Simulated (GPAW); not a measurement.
# Optical spectrum of SiC (Moissanite 3C), level by level

Settings are changed, step by step, from a base run on SiC (Moissanite 3C).

Main program and level: GPAW 26.7.0; DFT, LDA, plane-wave PAW (GPAW data sets), scalar-relativistic, RPA, optical limit.

### Step 1. Set-up

Symmetry: F-43m, No. 216, cubic system. The conventional cell has a = 4.358 Å, b = 4.358 Å, c = 4.358 Å, α = 90.00°, β = 90.00°, γ = 90.00°. Nearest to Si lie 4 C at 1.89 Å. Nearest to C lie 4 Si at 1.89 Å. Farther neighbours are not listed.

### Step 2. Ground state

First the ground state: is it a metal or has it a gap?

This step: DFT, LDA, plane-wave PAW (GPAW data sets), scalar-relativistic, ground state (GPAW 26.7.0).

Contents of gs.py:

```python
from ase import Atoms
from ase.dft.bandgap import bandgap
from gpaw import GPAW, PW, FermiDirac

atoms = Atoms(['Si', 'C'],
              cell=[[0.000000000000, 2.179000000000, 2.179000000000],
                    [2.179000000000, 0.000000000000, 2.179000000000],
                    [2.179000000000, 2.179000000000, 0.000000000000]],
              scaled_positions=[[0.000000000000, 0.000000000000, 0.000000000000],
                                [0.750000000000, 0.750000000000, 0.750000000000]],
              pbc=[True, True, True])
atoms.calc = GPAW(mode=PW(500), xc='LDA', kpts={'size': (9, 9, 9), 'gamma': True},
                  occupations=FermiDirac(0.05), maxiter=150, txt='gs.txt')
print('energy (eV)', atoms.get_potential_energy())
print('Fermi level (eV)', atoms.calc.get_fermi_level())
print('valence electrons', atoms.calc.get_number_of_electrons())
print('gap (eV)', bandgap(atoms.calc, output=None)[0])
print('direct gap (eV)', bandgap(atoms.calc, direct=True, output=None)[0])
atoms.calc.write('gs.gpw')
```

Run with:

```console
$ OMP_NUM_THREADS=1 python gs.py
```

Numbers of over 12 decimals in the logs are rounded to 6 here.

The program printed:

```text
__  _  _
 | _ |_)|_||  |
 |__||  | ||/\| - 26.7.0

Versions:
  Python: 3.12.14
  ASE:    3.29.0
  Numpy:  2.5.5
  Scipy:  1.18.1
  Libxc:  7.0.0

Input parameters:
  mode=PW(ecut=500.0),
  kpts=MonkhorstPack(size=(9, 9, 9), gamma=True),
  maxiter=150,
  occupations=Occupations(name='fermi-dirac', width=0.05, fixmagmom=False),
  xc=XC(name='LDA')

Diagonalizing LCAO Hamiltonian
Converting LCAO to pw mode

[...]
|          6 |        15.218 |     0.000 |
|          7 |        15.218 |     0.000 |

Gap: 1.457 eV
Transition (v -> c):
  (s=0, k=0, n=3, [0.00, 0.00, 0.00]) -> (s=0, k=30, n=4, [0.44, 0.44, 0.00])
Direct/indirect transitions are different
Direct gap: 4.586 eV
Transition at: (s=0, k=30, n=3, [0.44, 0.44, 0.00])

--- standard output ---
energy (eV) -16.585235
Fermi level (eV) 8.738383
valence electrons 8.0
gap (eV) 1.456773
direct gap (eV) 4.585795
[key lines of the parts left out:]
Converged in 8 steps
Free energy:     -16.585235
dipole moment: (-8.043036, -8.043036, -8.043036)  # |e|*Ang
```

The job ended after 3.5 s (1 thread of Arm Neoverse V1, shared host; peak memory 0.12 GiB).

Numbers from this step:

```
energy                 : -16.59 eV
Fermi energy           : 8.738 eV
gap on the k-mesh      : 1.457 eV
direct gap on the mesh : 4.586 eV
electrons              : 8
```

There is a gap, 1.46 eV on this mesh (points off the mesh can give less), so no carriers' term is needed.

### Step 3. Bands for the response

The response needs many more empty bands than the density does.

This step: DFT, LDA, plane-wave PAW (GPAW data sets), scalar-relativistic, bands at fixed density (GPAW 26.7.0).

Contents of nscf.py:

```python
from ase.dft.bandgap import bandgap
from gpaw import GPAW, FermiDirac

calc = GPAW('gs.gpw').fixed_density(kpts={'size': (16, 16, 16), 'gamma': True}, nbands=23, convergence={'bands': 17},
                                    occupations=FermiDirac(0.001), txt='nscf.txt')
print('gap (eV)', bandgap(calc, output=None)[0])
print('direct gap (eV)', bandgap(calc, direct=True, output=None)[0])
print('top band over the Fermi level (eV)', min(calc.get_eigenvalues(kpt=k)[16] for k in range(len(calc.get_ibz_k_points()))) - calc.get_fermi_level())
calc.write('full.gpw', mode='all')
```

Run with:

```console
$ OMP_NUM_THREADS=1 python nscf.py
```

The program printed:

```text
Diagonalizing LCAO Hamiltonian
Converting LCAO to pw mode
convergence criteria:
- Maximum integral of absolute [eigenst]ate change: 4e-08 eV^2 / valence electron
maximum number of iterations: 150

SCF iterations
|iter     |      energy | eigst |  dens |
|iter:   1||             | +2.98 |       |
|iter:   2||             | +1.18 |       |
|iter:   3||             | -1.28 |       |
|iter:   4||             | -3.03 |       |
|iter:   5||             | -5.08 |       |
|iter:   6||             | -6.69 |       |
|iter:   7||             | -7.74c|       |
SCF steps: 7
  __  _  _
 | _ |_)|_||  |
 |__||  | ||/\| - 26.7.0

Versions:
  Python: 3.12.14
  ASE:    3.29.0
  Numpy:  2.5.5
  Scipy:  1.18.1
  Libxc:  7.0.0

Input parameters:
  mode=PW(ecut=500.0),
  convergence={'bands': 17},
  gpts=array([16, 16, 16]),
  kpts=MonkhorstPack(size=(16, 16, 16), gamma=True),
  maxiter=150,
  nbands=23,
  occupations=Occupations(name='fermi-dirac', width=0.001, fixmagmom=False),
  parallel={},
  xc=XC(name='LDA')

--- standard output ---
gap (eV) 1.313065
direct gap (eV) 4.508023
top band over the Fermi level (eV) 27.047271
```

Run time: 21 s. Hardware: 1 thread; peak memory 0.17 GiB.

This step gave:

* gap on the k-mesh: 1.313 eV
* direct gap on the mesh: 4.508 eV

### Step 4. Dielectric function, RPA

Local fields let the induced charge screen the field inside the cell, which as a rule lowers ε, most along directions where the density is uneven.

This step: DFT, LDA, plane-wave PAW (GPAW data sets), scalar-relativistic, RPA, optical limit (GPAW 26.7.0).

Contents of df.py:

```python
from gpaw.response.df import DielectricFunction

df = DielectricFunction('full.gpw', frequencies={'type': 'nonlinear', 'domega0': 0.03, 'omega2': 8},
                        ecut=80,
                        eta=0.15,
                        nbands=17,
                        txt='df.txt')
for direction in ['x']:
    df.get_dielectric_function(xc='RPA', direction=direction, filename=f'df_{direction}.csv')
```

Run with:

```console
$ OMP_NUM_THREADS=1 python df.py
```

The program printed:

```text
Using integrator: PointIntegrator
NonLinearFrequencyDescriptor(from 0.000 to 49.084 eV, 463 points)
Nonperiodic BCs:  [False False False]
Using integrator: PointIntegrator
NonLinearFrequencyDescriptor(from 0.000 to 49.084 eV, 463 points)
Nonperiodic BCs:  [False False False]

Calculating chi0 body with:
    Ground state adapter containing:
    Number of spins: 1
    Number of kpoints: 4096
    Number of irreducible kpoints: 145
    Number of completely occupied states: 4
    Number of partially occupied states: 4

    Linear response parametrization:
    q_c: [0.0, 0.0, 0.0]
[...]
Calculating chi0 optical extensions with:
    Ground state adapter containing:
    Number of spins: 1
    Number of kpoints: 4096
    Number of irreducible kpoints: 145
    Number of completely occupied states: 4
    Number of partially occupied states: 4

    Linear response parametrization:
    Number of frequency points: 463
    Planewave cutoff: 80.0
    Number of bands: 17
    Number of planewaves: 27
    Broadening (eta): 0.15
Integrating chi0 head and wings.

Symmetries of q_c:
    Direct symmetries (Uq -> q): 24
    Indirect symmetries (TUq -> q): 24
In total 48 allowed symmetries.

145 groups of equivalent kpoints. 96.4599609375% reduction.

Integral kind: spectral function wings
```

Run time: 4.1 s. Hardware: 1 thread; peak memory 0.21 GiB.

Read-outs, printed or worked out from the files:

```
electronic dielectric constant ε∞, mean over x, y and z (by symmetry where fewer were run) : 6.719
main peak of Im epsilon, first axis                                                        : 6.824 eV
centre of weight of the strongest loss peak in the window                                  : 22.73 eV
```

The Im ε, E ∥ x has structure finer than the step of the table below, so its rows give means over 1 eV, whole bins alone (the curve runs from 0 to 26.9 eV). Peaks (eV: height): 6.8: 20.2, 8.2: 13.3.

Values under the direct gap are tails of Lorentzian lines. Im ε, E ∥ x against photon energy; means over each step:

| photon energy (eV) | Im ε, E ∥ x |
| --- | --- |
| 1 | 0.0340 |
| 2 | 0.0794 |
| 3 | 0.162 |
| 4 | 0.486 |
| 5 | 3.30 |
| 6 | 9.76 |
| 7 | 15.5 |
| 8 | 11.2 |
| 9 | 8.83 |
| 10 | 6.14 |
| 11 | 3.49 |
| 12 | 3.02 |
| 13 | 2.06 |
| 14 | 1.66 |
| 15 | 1.32 |
| 16 | 1.04 |
| 17 | 0.678 |
| 18 | 0.565 |
| 19 | 0.417 |
| 20 | 0.326 |
| 21 | 0.252 |
| 22 | 0.269 |
| 23 | 0.257 |
| 24 | 0.263 |
| 25 | 0.183 |
| 26 | 0.136 |

### Step 5. Long-range kernel, α = 0.35 with scissors of 0.5 eV

The long-range kernel −α/q² adds an attraction of electron and hole with one typed parameter; it suits continuum excitons, not bound series.

This step: DFT, LDA, plane-wave PAW (GPAW data sets), scalar-relativistic, linear-response TDDFT with the long-range kernel, α = 0.35, optical limit (GPAW 26.7.0).

df.py: that of step 4 with these lines changed.

```diff
@@ -6,4 +6,5 @@
                         nbands=17,
+                        eshift=0.5,
                         txt='df.txt')
 for direction in ['x']:
-    df.get_dielectric_function(xc='RPA', direction=direction, filename=f'df_{direction}.csv')
+    df.get_dielectric_function(xc='LR0.35', direction=direction, filename=f'df_{direction}.csv')
```

Run with:

```console
$ OMP_NUM_THREADS=1 python df.py
```

The program printed:

```text
Using integrator: PointIntegrator
NonLinearFrequencyDescriptor(from 0.000 to 49.084 eV, 463 points)
Nonperiodic BCs:  [False False False]
Using integrator: PointIntegrator
NonLinearFrequencyDescriptor(from 0.000 to 49.084 eV, 463 points)
Nonperiodic BCs:  [False False False]

Calculating chi0 body with:
    Ground state adapter containing:
    Number of spins: 1
    Number of kpoints: 4096
    Number of irreducible kpoints: 145
    Number of completely occupied states: 4
    Number of partially occupied states: 4

    Linear response parametrization:
    q_c: [0.0, 0.0, 0.0]
[...]
Calculating chi0 optical extensions with:
    Ground state adapter containing:
    Number of spins: 1
    Number of kpoints: 4096
    Number of irreducible kpoints: 145
    Number of completely occupied states: 4
    Number of partially occupied states: 4

    Linear response parametrization:
    Number of frequency points: 463
    Planewave cutoff: 80.0
    Number of bands: 17
    Number of planewaves: 27
    Broadening (eta): 0.15
Integrating chi0 head and wings.

Symmetries of q_c:
    Direct symmetries (Uq -> q): 24
    Indirect symmetries (TUq -> q): 24
In total 48 allowed symmetries.

145 groups of equivalent kpoints. 96.4599609375% reduction.

Integral kind: spectral function wings
```

Elapsed: 4.5 s, on 1 thread; peak memory 0.21 GiB.

Numbers from this step:

- electronic dielectric constant ε∞, mean over x, y and z (by symmetry where fewer were run): 7.333
- main peak of Im epsilon, first axis: 6.874 eV
- centre of weight of the strongest loss peak in the window: 23.19 eV

The Im ε has structure finer than the step of the table below, so its rows give means over 0.5 eV, whole bins alone (the curve runs from 0 to 26.9 eV). Peaks (eV: height): base run 6.82: 20.2, 8.21: 13.3; long-range kernel, α = 0.35 with scissors of 0.5 eV 6.87: 25.3.

The runs together. The Im ε by photon energy; means over each step:

| photon energy (eV) | base run | long-range kernel, α = 0.35 with scissors of 0.5 eV |
| --- | --- | --- |
| 0.5 | 0.0163 | 0.0183 |
| 1.0 | 0.0337 | 0.0378 |
| 1.5 | 0.0537 | 0.0601 |
| 2.0 | 0.0784 | 0.0873 |
| 2.5 | 0.111 | 0.123 |
| 3.0 | 0.159 | 0.173 |
| 3.5 | 0.238 | 0.250 |
| 4.0 | 0.413 | 0.388 |
| 4.5 | 1.27 | 0.723 |
| 5.0 | 3.10 | 2.51 |
| 5.5 | 5.89 | 6.72 |
| 6.0 | 9.27 | 12.9 |
| 6.5 | 16.1 | 19.0 |
| 7.0 | 16.8 | 23.5 |
| 7.5 | 10.4 | 13.6 |
| 8.0 | 11.5 | 9.63 |
| 8.5 | 10.5 | 10.6 |
| 9.0 | 8.93 | 8.27 |
| 9.5 | 7.56 | 7.02 |
| 10.0 | 6.22 | 5.78 |
| 10.5 | 4.45 | 4.77 |
| 11.0 | 3.23 | 3.38 |
| 11.5 | 3.61 | 2.61 |
| 12.0 | 3.05 | 3.01 |
| 12.5 | 2.31 | 2.47 |
| 13.0 | 2.01 | 1.93 |
| 13.5 | 1.88 | 1.70 |
| 14.0 | 1.64 | 1.61 |
| 14.5 | 1.51 | 1.41 |
| 15.0 | 1.30 | 1.33 |
| 15.5 | 1.18 | 1.14 |
| 16.0 | 1.06 | 1.04 |
| 16.5 | 0.786 | 0.938 |
| 17.0 | 0.671 | 0.698 |
| 17.5 | 0.618 | 0.604 |
| 18.0 | 0.563 | 0.560 |
| 18.5 | 0.517 | 0.515 |
| 19.0 | 0.402 | 0.473 |
| 19.5 | 0.371 | 0.370 |
| 20.0 | 0.321 | 0.344 |
| 20.5 | 0.287 | 0.299 |
| 21.0 | 0.249 | 0.269 |
| 21.5 | 0.228 | 0.235 |
| 22.0 | 0.274 | 0.216 |
| 22.5 | 0.286 | 0.259 |
| 23.0 | 0.245 | 0.273 |
| 23.5 | 0.267 | 0.233 |
| 24.0 | 0.262 | 0.254 |
| 24.5 | 0.233 | 0.250 |
| 25.0 | 0.178 | 0.221 |
| 25.5 | 0.164 | 0.169 |
| 26.0 | 0.132 | 0.157 |
| 26.5 | 0.113 | 0.127 |

ε∞ goes from 6.72 to 7.33, the main peak goes from 6.82 to 6.87 eV and the centre of weight of the strongest loss peak goes from 22.7 to 23.2 eV, at about the same cost with the bands' step included (this step alone took 4.5 s, against 4.1 s). Kernel and scissors change together here, so their effects are mixed.

### Step 6. Tetrahedron sum

Another way to do the sum over the zone.

This step: DFT, LDA, plane-wave PAW (GPAW data sets), scalar-relativistic, RPA, optical limit (GPAW 26.7.0).

Contents of df.py:

```python
from gpaw.response.df import DielectricFunction

df = DielectricFunction('full.gpw', frequencies={'type': 'nonlinear', 'domega0': 0.03, 'omega2': 8},
                        ecut=80,
                        eta=0.15,
                        nbands=17,
                        integrationmode='tetrahedron integration',
                        txt='df.txt')
for direction in ['x']:
    df.get_dielectric_function(xc='RPA', direction=direction, filename=f'df_{direction}.csv')
```

Run with:

```console
$ OMP_NUM_THREADS=1 python df.py
```

The program printed:

```text
Using integrator: TetrahedronIntegrator
NonLinearFrequencyDescriptor(from 0.000 to 49.084 eV, 463 points)
Nonperiodic BCs:  [False False False]
Using integrator: TetrahedronIntegrator
NonLinearFrequencyDescriptor(from 0.000 to 49.084 eV, 463 points)
Nonperiodic BCs:  [False False False]

Calculating chi0 body with:
    Ground state adapter containing:
    Number of spins: 1
    Number of kpoints: 4096
    Number of irreducible kpoints: 145
    Number of completely occupied states: 4
    Number of partially occupied states: 4

    Linear response parametrization:
[...]
Calculating chi0 optical extensions with:
    Ground state adapter containing:
    Number of spins: 1
    Number of kpoints: 4096
    Number of irreducible kpoints: 145
    Number of completely occupied states: 4
    Number of partially occupied states: 4

    Linear response parametrization:
    Number of frequency points: 463
    Planewave cutoff: 80.0
    Number of bands: 17
    Number of planewaves: 27
    Broadening (eta): 0.15
Integrating chi0 head and wings.

Symmetries of q_c:
    Direct symmetries (Uq -> q): 24
    Indirect symmetries (TUq -> q): 24
In total 48 allowed symmetries.

145 groups of equivalent kpoints. 96.4599609375% reduction.
```

Wall time 7.1 s (1 thread); peak memory 0.22 GiB.

Numbers from this step:

| Quantity | Value |
| --- | --- |
| electronic dielectric constant ε∞, mean over x, y and z (by symmetry where fewer were run) | 6.668 |
| main peak of Im epsilon, first axis | 6.827 eV |
| centre of weight of the strongest loss peak in the window | 22.88 eV |

The tetrahedron sum gives smoother curves; where it departs from the point sum, at least one of the two isn't converged on this mesh.

The Im ε has structure finer than the step of the table below, so its rows give means over 1 eV, whole bins alone (the curve runs from 0 to 26.9 eV). Peaks (eV: height): base run 6.8: 20.2, 8.2: 13.3; tetrahedron sum 6.8: 21.6, 8.3: 12.0.

The runs together. The Im ε by photon energy; means over each step:

| photon energy (eV) | base run | tetrahedron sum |
| --- | --- | --- |
| 1 | 0.0340 | 0.0328 |
| 2 | 0.0794 | 0.0759 |
| 3 | 0.162 | 0.152 |
| 4 | 0.486 | 0.389 |
| 5 | 3.30 | 2.80 |
| 6 | 9.76 | 9.17 |
| 7 | 15.5 | 16.5 |
| 8 | 11.2 | 10.5 |
| 9 | 8.83 | 9.30 |
| 10 | 6.14 | 6.20 |
| 11 | 3.49 | 3.91 |
| 12 | 3.02 | 2.91 |
| 13 | 2.06 | 2.18 |
| 14 | 1.66 | 1.67 |
| 15 | 1.32 | 1.38 |
| 16 | 1.04 | 1.02 |
| 17 | 0.678 | 0.696 |
| 18 | 0.565 | 0.563 |
| 19 | 0.417 | 0.435 |
| 20 | 0.326 | 0.326 |
| 21 | 0.252 | 0.255 |
| 22 | 0.269 | 0.264 |
| 23 | 0.257 | 0.262 |
| 24 | 0.263 | 0.262 |
| 25 | 0.183 | 0.186 |
| 26 | 0.136 | 0.135 |

ε∞ goes from 6.72 to 6.67, the main peak hardly moves (6.824 to 6.827 eV) and the centre of weight of the strongest loss peak goes from 22.7 to 22.9 eV, at about the same cost with the bands' step included (this step alone took 7.1 s, against 4.1 s).

### Step 7. Fewer bands

The geometry of step 4 again, with the band count changed.

How many empty bands does the window need?

df.py: that of step 6 with these lines changed.

```diff
@@ -5,4 +5,3 @@
                         eta=0.15,
-                        nbands=17,
-                        integrationmode='tetrahedron integration',
+                        nbands=8,
                         txt='df.txt')
```

Run with:

```console
$ OMP_NUM_THREADS=1 python df.py
```

The program printed:

```text
Using integrator: PointIntegrator
NonLinearFrequencyDescriptor(from 0.000 to 29.296 eV, 389 points)
Nonperiodic BCs:  [False False False]
Using integrator: PointIntegrator
NonLinearFrequencyDescriptor(from 0.000 to 29.296 eV, 389 points)
Nonperiodic BCs:  [False False False]

Calculating chi0 body with:
    Ground state adapter containing:
    Number of spins: 1
    Number of kpoints: 4096
    Number of irreducible kpoints: 145
    Number of completely occupied states: 4
    Number of partially occupied states: 4

    Linear response parametrization:
    q_c: [0.0, 0.0, 0.0]
[...]
Calculating chi0 optical extensions with:
    Ground state adapter containing:
    Number of spins: 1
    Number of kpoints: 4096
    Number of irreducible kpoints: 145
    Number of completely occupied states: 4
    Number of partially occupied states: 4

    Linear response parametrization:
    Number of frequency points: 389
    Planewave cutoff: 80.0
    Number of bands: 8
    Number of planewaves: 27
    Broadening (eta): 0.15
Integrating chi0 head and wings.

Symmetries of q_c:
    Direct symmetries (Uq -> q): 24
    Indirect symmetries (TUq -> q): 24
In total 48 allowed symmetries.

145 groups of equivalent kpoints. 96.4599609375% reduction.

Integral kind: spectral function wings
```

It took 3.4 s on 1 thread; peak memory 0.21 GiB.

Read-outs, printed or worked out from the files:

| Property | Result |
| --- | --- |
| electronic dielectric constant ε∞, mean over x, y and z (by symmetry where fewer were run) | 6.599 |
| main peak of Im epsilon, first axis | 6.826 eV |

The runs together. The Im ε by photon energy; read off at these points:

| photon energy (eV) | base run | fewer bands |
| --- | --- | --- |
| 0.0 | 0 | 0 |
| 1.0 | 0.0336 | 0.0335 |
| 2.0 | 0.0781 | 0.0779 |
| 3.0 | 0.157 | 0.157 |
| 4.0 | 0.397 | 0.396 |
| 5.0 | 2.93 | 2.91 |
| 6.0 | 9.32 | 9.27 |
| 6.8 | 20.1 | 20.1 |
| 7.0 | 18.0 | 18.1 |
| 8.0 | 10.8 | 10.8 |
| 8.2 | 13.2 | 13.2 |
| 9.0 | 8.93 | 9.08 |
| 10.0 | 6.39 | 6.68 |
| 11.0 | 3.09 | 3.38 |
| 12.0 | 3.02 | 2.93 |
| 13.0 | 1.99 | 1.76 |
| 14.0 | 1.66 | - |
| 15.0 | 1.27 | - |
| 16.0 | 1.07 | - |
| 17.0 | 0.673 | - |
| 18.0 | 0.558 | - |
| 19.0 | 0.385 | - |
| 20.0 | 0.319 | - |
| 21.0 | 0.249 | - |
| 22.0 | 0.276 | - |
| 23.0 | 0.236 | - |
| 24.0 | 0.260 | - |
| 25.0 | 0.175 | - |
| 26.0 | 0.129 | - |

ε∞ goes from 6.72 to 6.60 and the main peak hardly moves (6.824 to 6.826 eV), at about the same cost with the bands' step included (this step alone took 3.4 s, against 4.1 s).

### Step 8. Runs side by side

Times include the step that made the bands; memory is that of the last step alone.

Times are for 1 thread of Arm Neoverse V1, shared host. Results by setting:

| no. | run | electronic dielectric constant ε∞, mean over x, y and z (by symmetry where fewer were run) | main peak of Im epsilon, first axis (eV) | time | memory (GiB) |
| --- | --- | --- | --- | --- | --- |
| 1 | dielectric function, RPA | 6.719 | 6.824 | 25 s | 0.21 |
| 2 | long-range kernel, α = 0.35 with scissors of 0.5 eV | 7.333 | 6.874 | 25 s | 0.21 |
| 3 | tetrahedron sum | 6.668 | 6.827 | 28 s | 0.22 |
| 4 | fewer bands | 6.599 | 6.826 | 24 s | 0.21 |

### Step 9. Outcome

```json
{
  "electronic dielectric constant ε∞, mean over x, y and z (by symmetry where fewer were run) (RPA)": "6.72",
  "main peak of Im epsilon, first axis": "6.82 eV",
  "centre of weight of the strongest loss peak in the window, first axis": "22.7 eV"
}
```

What this shows: ε∞ moves most in “long-range kernel, α = 0.35 with scissors of 0.5 eV” (+9 %) and “fewer bands” (-2 %). It changes by under 1 % in “tetrahedron sum”. On the mesh the gap is 1.31 eV and the least direct gap 4.51 eV, so on this mesh the band edges lie at different points. Across the runs of step 8 the electronic dielectric constant ε∞, mean over x, y and z (by symmetry where fewer were run) runs from 6.60 (fewer bands) to 7.33 (long-range kernel, α = 0.35 with scissors of 0.5 eV). In the base spectrum excitons and phonon-assisted transitions are missing; LDA gaps are as a rule too small, which pulls the onset down and ε∞ up. Long-range and bootstrap kernels model the attraction of electron and hole only roughly. The sum runs over mesh points, so small or evenly spaced maxima can still be ripples of the mesh. The curves end at 27 eV, about where the summed bands run out.

[Machine, clock and banner lines and Python warnings are left out of the logs.]

[Logs are printed without paths, hosts, clocks, repeated set-up lines and the standing remarks that a program may print on its own settings, such as how far it seeks lower states.]

[Hosts, paths, dates, database ids (printed as entryN), source tags and the programs' standing remarks are cut or masked in the printed files.]
